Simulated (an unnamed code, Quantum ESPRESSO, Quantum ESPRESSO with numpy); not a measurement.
# LiCl: band edges in two programs, part 2 of 4

Wanted: the same band-edge quantities of LiCl from two programs at one cell.

Quantum ESPRESSO 7.5 and the unnamed code; DFT LDA, scalar-relativistic, plane waves, PseudoDojo stringent norm-conserving pseudopotentials (the session's first sound run).

So far, gap on the ground-state mesh (eV): step 2 (ground state, Quantum ESPRESSO) 5.86.

### 3. Bands over the whole zone, Quantum ESPRESSO

A mesh of 18×18×10 points at fixed density shows where the extrema lie and feeds the interpolation.

Input file nscf.in:

```
 &control
  verbosity = 'high'
    calculation='nscf',
    prefix='x',
    outdir='./tmp',
    pseudo_dir='./pseudo',
 /
 &system
  nbnd = 20
    ibrav=0,
    nat=4,
    ntyp=2,
    ecutwfc=96.0,
    occupations='fixed',
 /
 &electrons
  diago_full_acc = .true.
  diago_thr_init = 1.0d-9
    conv_thr=1.0d-12,
    mixing_beta=0.7,
    electron_maxstep=100,
 /
ATOMIC_SPECIES
 Li      6.9400  Li.upf
 Cl     35.4500  Cl.upf
CELL_PARAMETERS angstrom
     3.799858881    0.000000000    0.000000000
    -1.899929441    3.290774322    0.000000000
     0.000000000    0.000000000    6.038274838
ATOMIC_POSITIONS crystal
 Li     0.666666667   0.333333333   0.878940362
 Li     0.333333333   0.666666667   0.378940362
 Cl     0.666666667   0.333333333   0.496060638
 Cl     0.333333333   0.666666667   0.996060638
K_POINTS automatic
 18 18 10 0 0 0
```

Run with:

```console
> OMP_NUM_THREADS=1 mpirun -n 4 pw.x -nk 4 -in nscf.in > nscf.out
```

The program printed:

```text
[banner, memory and clock lines left out]
Program PWSCF v.7.5

     Atomic positions and unit cell read from directory:
     ./tmp/x.save/

     Message from routine setup:
     using ibrav=0 with symmetry is DISCOURAGED, use correct ibrav instead

     G-vector sticks info

     bravais-lattice index     =            0
     lattice parameter (alat)  =       7.1807  a.u.
     unit-cell volume          =     509.5362 (a.u.)^3
     number of atoms/cell      =            4
     number of atomic types    =            2
     number of electrons       =        20.00
     number of Kohn-Sham states=           20
     kinetic-energy cutoff     =      96.0000  Ry
     charge density cutoff     =     384.0000  Ry
     Exchange-correlation= SLA  PW   NOGX NOGC
                           (   1   4   0   0   0   0   0)

     celldm(1)=   7.180693  celldm(2)=   0.000000  celldm(3)=   0.000000
     celldm(4)=   0.000000  celldm(5)=   0.000000  celldm(6)=   0.000000

     crystal axes: (cart. coord. in units of alat)
               a(1) = (   1.000000   0.000000   0.000000 )
               a(2) = (  -0.500000   0.866025   0.000000 )
               a(3) = (   0.000000   0.000000   1.589079 )

     reciprocal axes: (cart. coord. in units 2 pi/alat)
               b(1) = (  1.000000  0.577350 -0.000000 )
               b(2) = (  0.000000  1.154701  0.000000 )
               b(3) = (  0.000000 -0.000000  0.629295 )

     PseudoPot. # 1 for Li read from file:
     ./pseudo/Li.upf
     Pseudo is Norm-conserving, Zval =  3.0
     Using radial grid of 1944 points,  4 beta functions with:
                l(1) =   0
                l(2) =   0
                l(3) =   1
                l(4) =   1

     PseudoPot. # 2 for Cl read from file:
     ./pseudo/Cl.upf
     Pseudo is Norm-conserving + core correction, Zval =  7.0
     Using radial grid of 1016 points,  6 beta functions with:
                l(1) =   0
                l(2) =   0
                l(3) =   1
                l(4) =   1
                l(5) =   2
                l(6) =   2

     atomic species   valence    mass     pseudopotential
     Li                3.00     6.94000     Li( 1.00)
     Cl                7.00    35.45000     Cl( 1.00)

     12 Sym. Ops. (no inversion) found ( 6 have fractional translation)

   Cartesian axes

     site n.     atom                  positions (alat units)
         1        Li     tau(   1) = (   0.5000000   0.2886751   1.3967054  )
         2        Li     tau(   2) = (  -0.0000000   0.5773503   0.6021661  )
         3        Cl     tau(   3) = (   0.5000000   0.2886751   0.7882794  )
         4        Cl     tau(   4) = (  -0.0000000   0.5773503   1.5828188  )

   Crystallographic axes

     site n.     atom                  positions (cryst. coord.)
         1        Li     tau(   1) = (  0.6666667  0.3333333  0.8789404  )
         2        Li     tau(   2) = (  0.3333333  0.6666667  0.3789404  )
         3        Cl     tau(   3) = (  0.6666667  0.3333333  0.4960606  )
         4        Cl     tau(   4) = (  0.3333333  0.6666667  0.9960606  )

     number of k points=   222
                       cart. coord. in units 2pi/alat
        k(    1) = (   0.0000000   0.0000000   0.0000000), wk =   0.0006173
        k(    2) = (   0.0000000   0.0000000   0.0629295), wk =   0.0012346
        k(    3) = (   0.0000000   0.0000000   0.1258591), wk =   0.0012346
        k(    4) = (   0.0000000   0.0000000   0.1887886), wk =   0.0012346
        k(    5) = (   0.0000000   0.0000000   0.2517182), wk =   0.0012346
        k(    6) = (   0.0000000   0.0000000  -0.3146477), wk =   0.0006173
        [...]

                       cryst. coord.
        k(    1) = (   0.0000000   0.0000000   0.0000000), wk =   0.0006173
        k(    2) = (   0.0000000   0.0000000   0.1000000), wk =   0.0012346
        k(    3) = (   0.0000000   0.0000000   0.2000000), wk =   0.0012346
        k(    4) = (   0.0000000   0.0000000   0.3000000), wk =   0.0012346
        k(    5) = (   0.0000000   0.0000000   0.4000000), wk =   0.0012346
        k(    6) = (   0.0000000   0.0000000  -0.5000000), wk =   0.0006173
        [...]

     Dense  grid:    64787 G-vectors     FFT dimensions: (  45,  45,  72)

     The potential is recalculated from file :
     ./tmp/x.save/charge-density

     Starting wfcs are   12 randomized atomic wfcs +    8 random wfcs

     Band Structure Calculation
     Davidson diagonalization with overlap

     Computing kpt #:     1  of    56 on this pool

     Computing kpt #:     2  of    56 on this pool

     Computing kpt #:     3  of    56 on this pool

     Computing kpt #:     4  of    56 on this pool

     Computing kpt #:     5  of    56 on this pool

     Computing kpt #:     6  of    56 on this pool

     Computing kpt #:     7  of    56 on this pool

     Computing kpt #:     8  of    56 on this pool

     Computing kpt #:     9  of    56 on this pool

     Computing kpt #:    10  of    56 on this pool

     Computing kpt #:    11  of    56 on this pool

     Computing kpt #:    12  of    56 on this pool

     Computing kpt #:    13  of    56 on this pool

     Computing kpt #:    14  of    56 on this pool

     Computing kpt #:    15  of    56 on this pool

     Computing kpt #:    16  of    56 on this pool

[...]
Computing kpt #:    49  of    56 on this pool

     Computing kpt #:    50  of    56 on this pool

     Computing kpt #:    51  of    56 on this pool

     Computing kpt #:    52  of    56 on this pool

     Computing kpt #:    53  of    56 on this pool

     Computing kpt #:    54  of    56 on this pool

     Computing kpt #:    55  of    56 on this pool

     Computing kpt #:    56  of    56 on this pool

     ethr =  1.00E-09,  avg # of iterations = 31.3

     End of band structure calculation

          k = 0.0000 0.0000 0.0000 (  8111 PWs)   bands (ev):

   -41.5699 -41.5668 -12.7911 -12.3782  -2.3422  -0.3635  -0.3635   0.0442
     0.0442   0.1649   6.0224   8.2457   9.7721   9.7721  10.4187  10.8180
    10.8180  11.3327  12.7097  12.7097

          k = 0.0000 0.0000 0.0629 (  8117 PWs)   bands (ev):

   -41.5698 -41.5669 -12.7820 -12.3894  -2.2916  -0.3539  -0.3539   0.0338
     0.0338   0.0841   6.1024   8.2151   9.7696   9.7696  10.3899  10.7558
    10.7558  11.2461  12.8155  12.8155

          k = 0.0000 0.0000 0.1259 (  8105 PWs)   bands (ev):

   -41.5696 -41.5671 -12.7552 -12.4216  -2.1430  -0.3262  -0.3262  -0.1404
     0.0036   0.0036   6.3249   8.1199   9.7722   9.7722  10.3238  10.5943
    10.5943  11.0229  13.1190  13.1190

          k = 0.0000 0.0000 0.1888 (  8094 PWs)   bands (ev):

   -41.5692 -41.5674 -12.7128 -12.4707  -1.9057  -0.4660  -0.2826  -0.2826
    -0.0430  -0.0430   6.6469   7.9521   9.8016   9.8016  10.2644  10.3859
    10.3859  10.7458  13.5870  13.5870

     [... levels at further points cut ...]
          k = 0.3333 0.5774-0.3146 (  8118 PWs)   bands (ev):

   -41.5664 -41.5664 -12.3415 -12.3415  -1.6551  -1.6551  -1.6079  -1.6079
    -0.3407  -0.3407   8.5988   8.5988   8.7984   8.7984  11.9751  11.9751
    12.3432  12.3432  13.2064  13.2064

     highest occupied, lowest unoccupied level (ev):     0.1649    6.0224

     XML data file, pseudopotentials, collected wavefunctions
```

Numbers from this step:

| Quantity | Value |
| --- | --- |
| gap on the band mesh | 5.857 eV |

### 4. Effective masses, Quantum ESPRESSO

Central differences along 13 directions give the curvature at each extremum. Two step lengths are used, which the caption names.

bands.in, as its differences from nscf.in of step 3:

```diff
@@ -2,3 +2,3 @@
   verbosity = 'high'
-    calculation='nscf',
+    calculation='bands',
     prefix='x',
@@ -34,3 +34,12 @@
  Cl     0.333333333   0.666666667   0.996060638
-K_POINTS automatic
- 18 18 10 0 0 0
+K_POINTS crystal
+ 106
+   0.000000000  0.000000000  0.000000000 1
+   0.004838131 -0.002419065  0.000000000 1
+   0.000000000  0.004189944  0.000000000 1
+   0.000000000  0.000000000  0.007688170 1
+   0.003421075  0.001252200  0.000000000 1
+   0.003421075 -0.004673275  0.000000000 1
+   0.003421075 -0.001710537  0.005436357 1
+   0.003421075 -0.001710537 -0.005436357 1
+      [... 98 more points cut here ...]
```

Run with:

```console
> OMP_NUM_THREADS=1 mpirun -n 4 pw.x -nk 4 -in bands.in > bands.out
```

The program printed:

```text
[banner, memory and clock lines left out]
Program PWSCF v.7.5

     Atomic positions and unit cell read from directory:
     ./tmp/x.save/

     Message from routine setup:
     using ibrav=0 with symmetry is DISCOURAGED, use correct ibrav instead

     G-vector sticks info

     bravais-lattice index     =            0
     lattice parameter (alat)  =       7.1807  a.u.
     unit-cell volume          =     509.5362 (a.u.)^3
     number of atoms/cell      =            4
     number of atomic types    =            2
     number of electrons       =        20.00
     number of Kohn-Sham states=           20
     kinetic-energy cutoff     =      96.0000  Ry
     charge density cutoff     =     384.0000  Ry
     Exchange-correlation= SLA  PW   NOGX NOGC
                           (   1   4   0   0   0   0   0)

     celldm(1)=   7.180693  celldm(2)=   0.000000  celldm(3)=   0.000000
     celldm(4)=   0.000000  celldm(5)=   0.000000  celldm(6)=   0.000000

     crystal axes: (cart. coord. in units of alat)
               a(1) = (   1.000000   0.000000   0.000000 )
               a(2) = (  -0.500000   0.866025   0.000000 )
               a(3) = (   0.000000   0.000000   1.589079 )

     reciprocal axes: (cart. coord. in units 2 pi/alat)
               b(1) = (  1.000000  0.577350 -0.000000 )
               b(2) = (  0.000000  1.154701  0.000000 )
               b(3) = (  0.000000 -0.000000  0.629295 )

     PseudoPot. # 1 for Li read from file:
     ./pseudo/Li.upf
     Pseudo is Norm-conserving, Zval =  3.0
     Using radial grid of 1944 points,  4 beta functions with:
                l(1) =   0
                l(2) =   0
                l(3) =   1
                l(4) =   1

     PseudoPot. # 2 for Cl read from file:
     ./pseudo/Cl.upf
     Pseudo is Norm-conserving + core correction, Zval =  7.0
     Using radial grid of 1016 points,  6 beta functions with:
                l(1) =   0
                l(2) =   0
                l(3) =   1
                l(4) =   1
                l(5) =   2
                l(6) =   2

     atomic species   valence    mass     pseudopotential
     Li                3.00     6.94000     Li( 1.00)
     Cl                7.00    35.45000     Cl( 1.00)

     12 Sym. Ops. (no inversion) found ( 6 have fractional translation)

   Cartesian axes

     site n.     atom                  positions (alat units)
         1        Li     tau(   1) = (   0.5000000   0.2886751   1.3967054  )
         2        Li     tau(   2) = (  -0.0000000   0.5773503   0.6021661  )
         3        Cl     tau(   3) = (   0.5000000   0.2886751   0.7882794  )
         4        Cl     tau(   4) = (  -0.0000000   0.5773503   1.5828188  )

   Crystallographic axes

     site n.     atom                  positions (cryst. coord.)
         1        Li     tau(   1) = (  0.6666667  0.3333333  0.8789404  )
         2        Li     tau(   2) = (  0.3333333  0.6666667  0.3789404  )
         3        Cl     tau(   3) = (  0.6666667  0.3333333  0.4960606  )
         4        Cl     tau(   4) = (  0.3333333  0.6666667  0.9960606  )

     number of k points=   106
                       cart. coord. in units 2pi/alat
        k(    1) = (   0.0000000   0.0000000   0.0000000), wk =   0.0188679
        k(    2) = (   0.0048381   0.0000000   0.0000000), wk =   0.0188679
        k(    3) = (   0.0000000   0.0048381   0.0000000), wk =   0.0188679
        k(    4) = (   0.0000000   0.0000000   0.0048381), wk =   0.0188679
        k(    5) = (   0.0034211   0.0034211   0.0000000), wk =   0.0188679
        k(    6) = (   0.0034211  -0.0034211   0.0000000), wk =   0.0188679
        [...]

                       cryst. coord.
        k(    1) = (   0.0000000   0.0000000   0.0000000), wk =   0.0188679
        k(    2) = (   0.0048381  -0.0024191   0.0000000), wk =   0.0188679
        k(    3) = (   0.0000000   0.0041899   0.0000000), wk =   0.0188679
        k(    4) = (   0.0000000   0.0000000   0.0076882), wk =   0.0188679
        k(    5) = (   0.0034211   0.0012522   0.0000000), wk =   0.0188679
        k(    6) = (   0.0034211  -0.0046733   0.0000000), wk =   0.0188679
        [...]

     Dense  grid:    64787 G-vectors     FFT dimensions: (  45,  45,  72)

     The potential is recalculated from file :
     ./tmp/x.save/charge-density

     Starting wfcs are   12 randomized atomic wfcs +    8 random wfcs

     Band Structure Calculation
     Davidson diagonalization with overlap

     Computing kpt #:     1  of    27 on this pool

     Computing kpt #:     2  of    27 on this pool

     Computing kpt #:     3  of    27 on this pool

     Computing kpt #:     4  of    27 on this pool

     Computing kpt #:     5  of    27 on this pool

     Computing kpt #:     6  of    27 on this pool

     Computing kpt #:     7  of    27 on this pool

     Computing kpt #:     8  of    27 on this pool

     Computing kpt #:     9  of    27 on this pool

     Computing kpt #:    10  of    27 on this pool

     Computing kpt #:    11  of    27 on this pool

     Computing kpt #:    12  of    27 on this pool

     Computing kpt #:    13  of    27 on this pool

     Computing kpt #:    14  of    27 on this pool

     Computing kpt #:    15  of    27 on this pool

     Computing kpt #:    16  of    27 on this pool

[...]
Computing kpt #:    20  of    27 on this pool

     Computing kpt #:    21  of    27 on this pool

     Computing kpt #:    22  of    27 on this pool

     Computing kpt #:    23  of    27 on this pool

     Computing kpt #:    24  of    27 on this pool

     Computing kpt #:    25  of    27 on this pool

     Computing kpt #:    26  of    27 on this pool

     Computing kpt #:    27  of    27 on this pool

     ethr =  1.00E-09,  avg # of iterations = 27.9

     End of band structure calculation

          k = 0.0000 0.0000 0.0000 (  8111 PWs)   bands (ev):

   -41.5699 -41.5668 -12.7911 -12.3782  -2.3422  -0.3635  -0.3635   0.0442
     0.0442   0.1649   6.0224   8.2457   9.7721   9.7721  10.4187  10.8180
    10.8180  11.3327  12.7097  12.7097

          k = 0.0048 0.0000 0.0000 (  8105 PWs)   bands (ev):

   -41.5699 -41.5668 -12.7911 -12.3782  -2.3421  -0.3638  -0.3636   0.0438
     0.0442   0.1649   6.0229   8.2462   9.7720   9.7725  10.4191  10.8173
    10.8184  11.3328  12.7081  12.7092

          k = 0.0000 0.0048 0.0000 (  8107 PWs)   bands (ev):

   -41.5699 -41.5668 -12.7911 -12.3782  -2.3421  -0.3638  -0.3636   0.0438
     0.0442   0.1649   6.0229   8.2462   9.7720   9.7725  10.4191  10.8173
    10.8184  11.3328  12.7081  12.7092

          k = 0.0000 0.0000 0.0048 (  8105 PWs)   bands (ev):

   -41.5699 -41.5668 -12.7911 -12.3783  -2.3419  -0.3634  -0.3634   0.0442
     0.0442   0.1644   6.0229   8.2455   9.7721   9.7721  10.4185  10.8177
    10.8177  11.3322  12.7104  12.7104

     [... levels at further points cut ...]
          k = 0.0105-0.0105-0.0105 (  8114 PWs)   bands (ev):

   -41.5699 -41.5668 -12.7904 -12.3783  -2.3398  -0.3662  -0.3645   0.0403
     0.0435   0.1620   6.0292   8.2491   9.7708   9.7753  10.4210  10.8093
    10.8201  11.3312  12.6974  12.7079

     XML data file, pseudopotentials, collected wavefunctions
```

Numbers from this step:

| Quantity | Value |
| --- | --- |
| gap | 5.857 eV |
| least direct gap at the extrema | 5.857 eV |

Principal masses from central differences at 0.008 and 0.03 1/Å; none where several bands meet, where no mass tensor could be fitted or where the gap at the point is too small for a parabola; 0.04 and 0.08 1/Å away from Γ, extrapolated to zero step, since the plane-wave count jumps with k. Band extrema:

```csv
band,point,k1,k2,k3,valleys in the zone,degeneracy,E - E_VBM (eV),direct gap there (eV),m1 (m_e),m2 (m_e),m3 (m_e),DOS mass of one valley (m_e),conductivity mass (m_e),non-parabolicity (1/eV)
conduction,Γ,0,0,0,1,1,5.857,5.857,0.505,0.511,0.511,0.509,0.509,-
valence,Γ,0,0,0,1,1,0,5.857,0.504,3.7,3.7,1.9,1.19,-
```

Cartesian directions of the cell. Directional masses, by row:

```csv
band,point,branch from the edge,offset from the edge (eV),m along 100 (m_e),m along 010 (m_e),m along 001 (m_e),m along 110 (m_e),m along 101 (m_e),m along 011 (m_e),m along 111 (m_e)
conduction,Γ,1,0,0.51,0.511,0.505,0.511,0.508,0.508,0.509
valence,Γ,1,0,3.64,3.64,0.501,3.64,0.89,0.89,1.19
```

The refined gap is 5.857 eV, within a few meV of the value on the ground-state mesh.

### 5. Transport from the interpolated bands, Quantum ESPRESSO

The bands are interpolated by star functions and summed on a fine mesh. With rigid bands and one relaxation time τ, the Seebeck coefficient is free of τ and the conductivities scale with it.

This step: DFT LDA, scalar-relativistic, plane waves, PseudoDojo stringent norm-conserving pseudopotentials (Quantum ESPRESSO with numpy post-processing).

This step gave:

- hole density-of-states mass at 300 K: 2.19 m_e, all valleys
- electron density-of-states mass at 300 K: 0.514 m_e, all valleys; rough where light
- gap used: 5.857 eV

Mean of the diagonal. Table of Seebeck coefficient by n-type doping:

```csv
n-type doping (cm^-3),300 K (μV/K),600 K (μV/K),900 K (μV/K)
1.0e17,-604,-697,-752
1.0e18,-407,-499,-554
3.0e18,-314,-405,-460
1.0e19,-216,-304,-357
3.0e19,-137,-215,-266
1.0e20,-71.5,-130,-173
3.0e20,-36.9,-71.7,-102
1.0e21,-16.1,-32.8,-50.8
```

Mean of the diagonal. Table of Seebeck coefficient by p-type doping:

```csv
p-type doping (cm^-3),300 K (μV/K),600 K (μV/K),900 K (μV/K)
1.0e17,808,955,1037
1.0e18,609,757,839
3.0e18,515,662,744
1.0e19,412,559,641
3.0e19,321,465,546
1.0e20,227,365,444
3.0e20,159,280,353
1.0e21,114,198,259
```

Settings: bands on 18×18×10 points, 1432 star functions (5 a point), sums on 108×108×60; no shift of the gap.

(Part 2 of 4 ends here.)

[Launcher and loader lines and one remark on files are left out of these logs.]

[Logs are printed without paths, hosts, clocks, repeated set-up lines and the standing remarks that a program may print on its own settings, such as how far it seeks lower states.]

[Hosts, paths, dates, database ids (printed as entryN), source tags and the programs' standing remarks are cut or masked in the printed files.]
